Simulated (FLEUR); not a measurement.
# Collinear magnetic orders of MnAs with FLEUR, part 2 of 3

Aim: find out whether MnAs carries moments, and which collinear order costs least.

FLEUR MaX-R8.1; PBE; all-electron FLAPW, Dirac cores, scalar-relativistic bands.

So far, largest spin moment in the muffin-tin sphere (μB): step 2 (run 1 (ferro ++)) 3.35.

The database entry behind the starting cell differs from later determinations by our own check (0.1 to 0.3 % short, probably kX units), so it need not match the best structure at ambient conditions.

## Step 3: Order 2, typed as antiferro +-

Reversing part of the moments tests the sign of the couplings between them.

The input, inp.xml:

```
<?xml version="1.0" encoding="UTF-8" standalone="no"?>
<fleurInput fleurInputVersion="0.39">
   <comment>
      MnAs
   </comment>
   <calculationSetup>
      <cutoffs Kmax="3.6" Gmax="10.8" GmaxXC="10.8" numbands="0"/>
      <scfLoop itmax="90" minDistance="0.00002" maxIterBroyd="15" imix="Anderson" alpha="0.05" precondParam="0.0" spinf="2.0" sdNocoIR="T"/>
      <coreElectrons ctail="T" frcor="F" kcrel="0" coretail_lmax="0"/>
      <xcFunctional name="pbe" relativisticCorrections="F"/>
      <magnetism jspins="2"/>
      <soc l_soc="F" theta="0.0" phi="0.0" spav="F"/>
      <expertModes spex="0" secvar="F"/>
      <geometryOptimization l_f="F" forcealpha="1.0" forcemix="BFGS" epsdisp="0.00001" epsforce="0.00001"/>
      <ldaU l_linMix="F" mixParam="0.05" spinf="1.0"/>
   </calculationSetup>
   <cell>
      <bzIntegration valenceElectrons="60.0" mode="hist" fermiSmearingEnergy="0.00183747">
         <kPointListSelection listName="default-1"/>
         <xi:include xmlns:xi="http://www.w3.org/2001/XInclude" href="kpts.xml"> </xi:include>
      </bzIntegration>
      <xi:include xmlns:xi="http://www.w3.org/2001/XInclude" href="sym.xml"> </xi:include>
      <bulkLattice scale="1.0">
         <bravaisMatrix>
            <row-1>    7.0108839222282047     0.0000000000188973     0.0000000000000000</row-1>
            <row-2>   -3.5054419611141023     6.0716035796279417     0.0000000000000000</row-2>
            <row-3>    0.0000000000000000     0.0000000000000000    10.7544313750985996</row-3>
         </bravaisMatrix>
      </bulkLattice>
   </cell>
   <atomSpecies>
      <species name="Manganese 3.501" element="Mn" atomicNumber="25">
         <mtSphere radius="2.37" gridPoints="783" logIncrement="0.016"/>
         <atomicCutoffs lmax="8" lnonsphr="6"/>
         <electronConfig flipSpins="F">
            <coreConfig>(1s1/2) (2s1/2) (2p1/2) (2p3/2)</coreConfig>
            <valenceConfig>(3s1/2) (3p1/2) (3p3/2) (4s1/2) (3d3/2) (3d5/2)</valenceConfig>
            <stateOccupation state="(3d3/2)" spinUp="1.2505" spinDown="0.7495"/>
            <stateOccupation state="(3d5/2)" spinUp="3.0" spinDown="0.0"/>
         </electronConfig>
         <energyParameters s="4" p="4" d="3" f="4"/>
         <lo type="SCLO" l="0" n="3" eDeriv="0"/>
         <lo type="SCLO" l="1" n="3" eDeriv="0"/>
      </species>
      <species name="Manganese -3.501" element="Mn" atomicNumber="25">
         <mtSphere radius="2.37" gridPoints="783" logIncrement="0.016"/>
         <atomicCutoffs lmax="8" lnonsphr="6"/>
         <electronConfig flipSpins="F">
            <coreConfig>(1s1/2) (2s1/2) (2p1/2) (2p3/2)</coreConfig>
            <valenceConfig>(3s1/2) (3p1/2) (3p3/2) (4s1/2) (3d3/2) (3d5/2)</valenceConfig>
            <stateOccupation state="(3d3/2)" spinUp="0.7495" spinDown="1.2505"/>
            <stateOccupation state="(3d5/2)" spinUp="0.0" spinDown="3.0"/>
         </electronConfig>
         <energyParameters s="4" p="4" d="3" f="4"/>
         <lo type="SCLO" l="0" n="3" eDeriv="0"/>
         <lo type="SCLO" l="1" n="3" eDeriv="0"/>
      </species>
      <species name="Arsenic (As)" element="As" atomicNumber="33">
         <mtSphere radius="2.37" gridPoints="783" logIncrement="0.016"/>
         <atomicCutoffs lmax="8" lnonsphr="6"/>
         <electronConfig flipSpins="F">
            <coreConfig>(1s1/2) (2s1/2) (2p1/2) (2p3/2) (3s1/2) (3p1/2) (3p3/2)</coreConfig>
            <valenceConfig>(4s1/2) (3d3/2) (3d5/2) (4p1/2) (4p3/2)</valenceConfig>
            <stateOccupation state="(4p1/2)" spinUp="0.500000" spinDown="0.500000"/>
            <stateOccupation state="(4p3/2)" spinUp="1.000000" spinDown="1.000000"/>
         </electronConfig>
         <energyParameters s="4" p="4" d="3" f="4"/>
      </species>
   </atomSpecies>
   <atomGroups>
      <atomGroup species="Manganese 3.501">
         <relPos label="                   1">.0000000000 .0000000000 .0000000000</relPos>
         <force calculate="T" relaxXYZ="TTT"/>
      </atomGroup>
      <atomGroup species="Manganese -3.501">
         <relPos label="                   2">.0000000000 .0000000000 1.000/2.000</relPos>
         <force calculate="T" relaxXYZ="TTT"/>
      </atomGroup>
      <atomGroup species="Arsenic (As)">
         <relPos label="                   3">1.000/3.000 -1.000/3.000 1.000/4.000</relPos>
         <relPos label="                   4">-1.000/3.000 1.000/3.000 -1.000/4.000</relPos>
         <force calculate="T" relaxXYZ="TTT"/>
      </atomGroup>
   </atomGroups>
   <output dos="F" band="F" slice="F">
      <bandDOS minEnergy="-.5*Htr" maxEnergy="0.5*Htr" sigma="0.015" storeEVData="T"/>
      <plotting iplot="0" polar="F">
         <plot TwoD="T" vec1="  1.0  0.0  0.0" vec2="  0.0  1.0  0.0" vec3="  0.0  0.0  1.0" zero="  0.0  0.0  0.0" file="plot"/>
      </plotting>
      <moessbauerParams electricFieldGradient="F" isomerShift="F" coreHyperfine="F" valenceHyperfine="F"/>
   </output>
</fleurInput>
```

The input, crystal.txt:

```
MnAs
&input film=F cartesian=F /
3.70999999998  0.00000000001  0.00000000000
-1.85499999999  3.21295424802  0.00000000000
0.00000000000  0.00000000000  5.69100000000
1.8897261246
1.0 1.0 1.0

4
25 0.00000000000  0.00000000000  0.00000000000 : 3.501
25 0.00000000000  0.00000000000  0.50000000000 : -3.501
33 0.33333333333  0.66666666667  0.25000000000
33 0.66666666667  0.33333333333  0.75000000000

&kpt div1=10 div2=10 div3=6 gamma=T /
```

Started as:

```bash
OMP_NUM_THREADS=1 inpgen -f crystal.txt > inpgen.log  # inp.xml is then edited as shown
OMP_NUM_THREADS=1 mpirun -n 4 fleur_MPI > fleur.log
```

Log:

```text
[banner, memory and clock lines left out]
Welcome to FLEUR        (www.flapw.de)
      MaX-Release 8.1          (www.max-centre.eu)

 ========== k-point set info ==========
 Selected k-point list: default-1
 k-point list type: mesh
 10 x 10 x 6
 Number of k points: 72

 ------------Calculation Setup---------------------------
 Number of PE/node        :            4
 Number of OMP-threads    :            1
 k-points in parallel     :            4
 pe's per k-point         :            1
 No of k-point loops      :           18
 Eigenvalue solver        :       lapack
 Number of basis functions:          392
 Approximate size of matrices (H+S) per k-point:         0.002 GB
 Iteration:     1   Distance:       6.87520277 me/bohr^3
 Iteration:     2   Distance:       6.08316284 me/bohr^3
 Iteration:     3   Distance:       5.32356580 me/bohr^3
 Iteration:     4   Distance:       2.36486300 me/bohr^3
 Iteration:     5   Distance:       1.87348764 me/bohr^3
 Iteration:     6   Distance:       0.65706796 me/bohr^3
 Iteration:     7   Distance:       0.65227763 me/bohr^3
 Iteration:     8   Distance:       0.39173620 me/bohr^3
 Iteration:     9   Distance:       0.32835498 me/bohr^3
 Iteration:    10   Distance:       0.14105590 me/bohr^3
 Iteration:    11   Distance:       0.06145965 me/bohr^3
 Iteration:    12   Distance:       0.03865588 me/bohr^3
 Iteration:    13   Distance:       0.00788598 me/bohr^3
 Iteration:    14   Distance:       0.00560057 me/bohr^3
 Iteration:    15   Distance:       0.00147106 me/bohr^3
 Iteration:    16   Distance:       0.00142391 me/bohr^3
 Iteration:    17   Distance:       0.00117618 me/bohr^3
 Iteration:    18   Distance:       0.00039502 me/bohr^3
 Iteration:    19   Distance:       0.00022012 me/bohr^3
 Iteration:    20   Distance:       0.00017059 me/bohr^3
 Iteration:    21   Distance:       0.00007760 me/bohr^3
 Iteration:    22   Distance:       0.00003217 me/bohr^3
 Iteration:    23   Distance:       0.00002752 me/bohr^3
 Iteration:    24   Distance:       0.00000578 me/bohr^3

 ********************************************************************
 Run finished successfully
 Stop message:
   all done
 ********************************************************************

--- out.xml (last complete iteration) ---
<iteration numberForCurrentRun="   24" overallNumber="   24">
         [... left out ...]
         <bandgap value="-0.0000000006" units="eV"/>
         <sumValenceSingleParticleEnergies value="-44.7276094663" units="Htr"/>
         <FermiEnergy value="0.3035852826" units="Htr"/>
         <valenceDensity>
            <mtCharges spin="1">
               <mtCharge atomType="1" total="8.4683023" s="1.1665258" p="3.1689189" d="4.1202879" f="0.0106589"/>
               <mtCharge atomType="2" total="5.2945453" s="1.1283950" p="3.1352996" d="1.0175674" f="0.0108079"/>
               <mtCharge atomType="3" total="6.7343109" s="0.7085066" p="1.0065650" d="5.0089773" f="0.0077327"/>
            </mtCharges>
            <mtCharges spin="2">
               <mtCharge atomType="1" total="5.2945453" s="1.1283950" p="3.1352996" d="1.0175674" f="0.0108079"/>
               <mtCharge atomType="2" total="8.4683023" s="1.1665258" p="3.1689189" d="4.1202879" f="0.0106589"/>
               <mtCharge atomType="3" total="6.7343109" s="0.7085066" p="1.0065650" d="5.0089773" f="0.0077327"/>
            </mtCharges>
            <spinDependentCharge spin="1" total="30.0000000" interstitial="2.7685307" mtSpheres="27.2314693"/>
            <spinDependentCharge spin="2" total="30.0000000" interstitial="2.7685307" mtSpheres="27.2314693"/>
            <totalCharge value="60.0000000000"/>
         </valenceDensity>
         [... left out ...]
         <magneticMomentsInMTSpheres units="muBohr">
            <globalMagMoment atomType="1" vec="0.00000   0.00000   3.17376"/>
            <localMagMoment atomType="1" vec="0.00000   0.00000   3.17376"/>
            <globalMagMoment atomType="2" vec="0.00000   0.00000  -3.17376"/>
            <localMagMoment atomType="2" vec="0.00000   0.00000  -3.17376"/>
            <globalMagMoment atomType="3" vec="0.00000   0.00000   0.00000"/>
            <localMagMoment atomType="3" vec="0.00000   0.00000   0.00000"/>
         </magneticMomentsInMTSpheres>
         [... left out ...]
         <totalEnergy value="    -6839.4896784609" units="Htr">
            <sumOfEigenvalues value="    -3950.9606697227">
               <coreElectrons value="-3906.2330602564"/>
               <valenceElectrons value="-44.7276094663"/>
            </sumOfEigenvalues>
            <densityCoulombPotentialIntegral value="-10567.3024759218"/>
            <densityEffectivePotentialIntegral value="-10921.4225127743"/>
            <chargeDenXCDenIntegral value="-272.4604214946"/>
            <FockExchangeEnergyValence value="0.0000000000"/>
            <FockExchangeEnergyCore value="0.0000000000"/>
         [... left out ...]
            <tkbTimesEntropy value="0.0012037223"/>
            <freeEnergy value="-6839.4908821832"/>
            <extrapolationTo0K value="-6839.4902803220"/>
         </totalEnergy>
         <densityConvergence units="me/bohr^3">
            <chargeDensity spin="1" distance="0.0000034075"/>
            <chargeDensity spin="2" distance="0.0000034712"/>
            <overallChargeDensity distance="0.0000037229"/>
            <spinDensity distance="0.0000057845"/>
         </densityConvergence>
      </iteration>
```

It took 39 s on 4 MPI ranks of Intel Xeon 6975P-C (Granite Rapids), shared host; peak memory 0.31 GiB.

Spin moment in the muffin-tin sphere by atom:

```csv
atom,spin moment in the muffin-tin sphere (μB)
Mn1,3.17
Mn2,-3.17
As3,0.00
As4,0.00
```

Read from the output:

- free energy: -186112.0281 eV
- magnetization: 0 μB
- final state: antiferromagnetic

It lies 116 meV a seeded atom over the first start, and its largest moment is 3.17 μB against 3.35 μB.

## Step 4: Run 3 (antiferro q=(0,0,1/2) +-+-)

Reversing part of the moments tests the sign of the couplings between them.

This order needs a doubled cell of 8 atoms. The mesh is halved along the doubled vector, so that both cells sample the same points. The k list default-1 (kpts.xml, not shown) is a Γ-centred 10×10×3 mesh.

Changes to inp.xml since step 3:

```diff
@@ -17,3 +17,3 @@
    <cell>
-      <bzIntegration valenceElectrons="60.0" mode="hist" fermiSmearingEnergy="0.00183747">
+      <bzIntegration valenceElectrons="120.0" mode="hist" fermiSmearingEnergy="0.00183747">
          <kPointListSelection listName="default-1"/>
@@ -26,3 +26,3 @@
             <row-2>   -3.5054419611141023     6.0716035796279417     0.0000000000000000</row-2>
-            <row-3>    0.0000000000000000     0.0000000000000000    10.7544313750985996</row-3>
+            <row-3>    0.0000000000000000     0.0000000000000000    21.5088627501971992</row-3>
          </bravaisMatrix>
@@ -72,2 +72,3 @@
          <relPos label="                   1">.0000000000 .0000000000 .0000000000</relPos>
+         <relPos label="                   3">.0000000000 .0000000000 1.000/4.000</relPos>
          <force calculate="T" relaxXYZ="TTT"/>
@@ -76,2 +77,3 @@
          <relPos label="                   2">.0000000000 .0000000000 1.000/2.000</relPos>
+         <relPos label="                   4">.0000000000 .0000000000 -1.000/4.000</relPos>
          <force calculate="T" relaxXYZ="TTT"/>
@@ -79,4 +81,12 @@
       <atomGroup species="Arsenic (As)">
-         <relPos label="                   3">1.000/3.000 -1.000/3.000 1.000/4.000</relPos>
-         <relPos label="                   4">-1.000/3.000 1.000/3.000 -1.000/4.000</relPos>
+         <relPos label="                   5">1.000/3.000 -1.000/3.000 1.000/8.000</relPos>
+         <force calculate="T" relaxXYZ="TTT"/>
+      </atomGroup>
+      <atomGroup species="Arsenic (As)">
+         <relPos label="                   6">1.000/3.000 -1.000/3.000 -3.000/8.000</relPos>
+         <force calculate="T" relaxXYZ="TTT"/>
+      </atomGroup>
+      <atomGroup species="Arsenic (As)">
+         <relPos label="                   7">-1.000/3.000 1.000/3.000 3.000/8.000</relPos>
+         <relPos label="                   8">-1.000/3.000 1.000/3.000 -1.000/8.000</relPos>
          <force calculate="T" relaxXYZ="TTT"/>
```

The input, crystal.txt:

```
MnAs
&input film=F cartesian=F /
3.70999999998  0.00000000001  0.00000000000
-1.85499999999  3.21295424802  0.00000000000
0.00000000000  0.00000000000  11.38200000000
1.8897261246
1.0 1.0 1.0

8
25 0.00000000000  0.00000000000  0.00000000000 : 3.501
25 0.00000000000  0.00000000000  0.50000000000 : -3.501
25 0.00000000000  0.00000000000  0.25000000000 : 3.501
25 0.00000000000  0.00000000000  0.75000000000 : -3.501
33 0.33333333333  0.66666666667  0.12500000000
33 0.33333333333  0.66666666667  0.62500000000
33 0.66666666667  0.33333333333  0.37500000000
33 0.66666666667  0.33333333333  0.87500000000

&kpt div1=10 div2=10 div3=3 gamma=T /
```

Log:

```text
[banner, memory and clock lines left out]
Welcome to FLEUR        (www.flapw.de)
      MaX-Release 8.1          (www.max-centre.eu)

 ========== k-point set info ==========
 Selected k-point list: default-1
 k-point list type: mesh
 10 x 10 x 3
 Number of k points: 28

 [... set-up left out ...]
 Iteration:     1   Distance:       6.63120247 me/bohr^3
 Iteration:     2   Distance:       5.76586796 me/bohr^3
 Iteration:     3   Distance:       5.00793524 me/bohr^3
 Iteration:     4   Distance:       2.04095307 me/bohr^3
 Iteration:     5   Distance:       1.64623487 me/bohr^3
[...]
<sumOfEigenvalues value="    -7901.8779175192">
               <coreElectrons value="-7812.4211243506"/>
               <valenceElectrons value="-89.4567931686"/>
            </sumOfEigenvalues>
         [... left out ...]
            <freeEnergy value="-13678.9927806925"/>
            <extrapolationTo0K value="-13678.9920578773"/>
         </totalEnergy>
         <densityConvergence units="me/bohr^3">
            <chargeDensity spin="1" distance="0.0000108884"/>
            <chargeDensity spin="2" distance="0.0000119464"/>
            <overallChargeDensity distance="0.0000171928"/>
            <spinDensity distance="0.0000150649"/>
         </densityConvergence>
      </iteration>
```

The job ended after 2.1 min (4 MPI ranks; peak memory 0.48 GiB; 8.5 min of CPU time).

Spin moment in the muffin-tin sphere by atom:

```csv
atom,spin moment in the muffin-tin sphere (μB)
Mn1,3.24
Mn2,-3.24
Mn3,3.24
Mn4,-3.24
As5,-0.14
As6,0.14
As7,0.00
As8,0.00
```

Numbers from this step:

```yaml
free_energy: -372224.3560 eV
program_s_band_gap_on_this_mesh_in_a_metal_only_a_level_spacing: 3.03e-7 eV
magnetization: 0 μB
final_state: antiferromagnetic
```

It lies 41.2 meV a seeded atom over the first start, and its largest moment is 3.24 μB against 3.35 μB.

## Step 5: Order 4, typed as antiferro q=(0,1/2,0) +-+-

Reversing part of the moments tests the sign of the couplings between them.

This order needs a doubled cell of 8 atoms. The mesh is halved along the doubled vector, so that both cells sample the same points. The k list default-1 (kpts.xml, not shown) is a Γ-centred 10×5×6 mesh.

Changes to inp.xml since step 4:

```diff
@@ -24,5 +24,5 @@
          <bravaisMatrix>
-            <row-1>    7.0108839222282047     0.0000000000188973     0.0000000000000000</row-1>
-            <row-2>   -3.5054419611141023     6.0716035796279417     0.0000000000000000</row-2>
-            <row-3>    0.0000000000000000     0.0000000000000000    21.5088627501971992</row-3>
+            <row-1>    7.0108839222659993     0.0000000000000000     0.0000000000000000</row-1>
+            <row-2>   -7.0108839222659993    12.1432071591802941     0.0000000000000000</row-2>
+            <row-3>    0.0000000000000000     0.0000000000000000    10.7544313750985996</row-3>
          </bravaisMatrix>
@@ -72,3 +72,3 @@
          <relPos label="                   1">.0000000000 .0000000000 .0000000000</relPos>
-         <relPos label="                   3">.0000000000 .0000000000 1.000/4.000</relPos>
+         <relPos label="                   3">.0000000000 .0000000000 1.000/2.000</relPos>
          <force calculate="T" relaxXYZ="TTT"/>
@@ -76,4 +76,4 @@
       <atomGroup species="Manganese -3.501">
-         <relPos label="                   2">.0000000000 .0000000000 1.000/2.000</relPos>
-         <relPos label="                   4">.0000000000 .0000000000 -1.000/4.000</relPos>
+         <relPos label="                   2">.0000000000 1.000/2.000 .0000000000</relPos>
+         <relPos label="                   4">.0000000000 1.000/2.000 1.000/2.000</relPos>
          <force calculate="T" relaxXYZ="TTT"/>
@@ -81,3 +81,4 @@
       <atomGroup species="Arsenic (As)">
-         <relPos label="                   5">1.000/3.000 -1.000/3.000 1.000/8.000</relPos>
+         <relPos label="                   5">1.000/3.000 1.000/3.000 1.000/4.000</relPos>
+         <relPos label="                   8">-1.000/3.000 -1.000/3.000 -1.000/4.000</relPos>
          <force calculate="T" relaxXYZ="TTT"/>
@@ -85,8 +86,4 @@
       <atomGroup species="Arsenic (As)">
-         <relPos label="                   6">1.000/3.000 -1.000/3.000 -3.000/8.000</relPos>
-         <force calculate="T" relaxXYZ="TTT"/>
-      </atomGroup>
-      <atomGroup species="Arsenic (As)">
-         <relPos label="                   7">-1.000/3.000 1.000/3.000 3.000/8.000</relPos>
-         <relPos label="                   8">-1.000/3.000 1.000/3.000 -1.000/8.000</relPos>
+         <relPos label="                   6">1.000/3.000 -1.000/6.000 1.000/4.000</relPos>
+         <relPos label="                   7">-1.000/3.000 1.000/6.000 -1.000/4.000</relPos>
          <force calculate="T" relaxXYZ="TTT"/>
```

The input, crystal.txt:

```
MnAs
&input film=F cartesian=F /
3.71000000000  0.00000000000  0.00000000000
-3.71000000000  6.42590849600  0.00000000000
0.00000000000  0.00000000000  5.69100000000
1.8897261246
1.0 1.0 1.0

8
25 0.00000000000  0.00000000000  0.00000000000 : 3.501
25 0.00000000000  0.50000000000  0.00000000000 : -3.501
25 0.00000000000  0.00000000000  0.50000000000 : 3.501
25 0.00000000000  0.50000000000  0.50000000000 : -3.501
33 0.33333333340  0.33333333340  0.25000000000
33 0.33333333335  0.83333333335  0.25000000000
33 0.66666666665  0.16666666665  0.75000000000
33 0.66666666660  0.66666666660  0.75000000000

&kpt div1=10 div2=5 div3=6 gamma=T /
```

Log:

```text
[banner, memory and clock lines left out]
Welcome to FLEUR        (www.flapw.de)
      MaX-Release 8.1          (www.max-centre.eu)

 ========== k-point set info ==========
 Selected k-point list: default-1
 k-point list type: mesh
 10 x 5 x 6
 Number of k points: 104

 [... set-up left out ...]
 Iteration:     1   Distance:       7.81175018 me/bohr^3
 Iteration:     2   Distance:       6.57416691 me/bohr^3
 Iteration:     3   Distance:       5.42612417 me/bohr^3
 Iteration:     4   Distance:       2.28029022 me/bohr^3
 Iteration:     5   Distance:       1.79518460 me/bohr^3
[...]
<sumOfEigenvalues value="    -7901.8843992518">
               <coreElectrons value="-7812.4710951403"/>
               <valenceElectrons value="-89.4133041115"/>
            </sumOfEigenvalues>
         [... left out ...]
            <freeEnergy value="-13678.9854340781"/>
            <extrapolationTo0K value="-13678.9846193543"/>
         </totalEnergy>
         <densityConvergence units="me/bohr^3">
            <chargeDensity spin="1" distance="0.0000056914"/>
            <chargeDensity spin="2" distance="0.0000054789"/>
            <overallChargeDensity distance="0.0000063893"/>
            <spinDensity distance="0.0000091650"/>
         </densityConvergence>
      </iteration>
```

Elapsed: 4.8 min, on 4 MPI ranks; peak memory 0.62 GiB; 19 min of CPU time.

Numbers from this step:

```yaml
free_energy: -372224.1561 eV
program_s_band_gap_on_this_mesh_in_a_metal_only_a_level_spacing: 6.52e-8 eV
magnetization: 0 μB
final_state: antiferromagnetic
largest_moment: 3.131 μB
```

It lies 91.1 meV a seeded atom over the first start, and its largest moment is 3.13 μB against 3.35 μB.

(Part 2 of 3 ends here.)

[Logs and program files are shortened in this print: banners, set-up blocks, solver, clock and traceback lines can be left out without a mark of their own.]

[Logs are printed without paths, hosts, clocks, repeated set-up lines and the standing remarks that a program may print on its own settings, such as how far it seeks lower states.]

[Hosts, paths, dates, database ids (printed as entryN), source tags and the programs' standing remarks are cut or masked in the printed files.]

[Where a cell is said to come from a database of computed structures, the database is the Materials Project.]
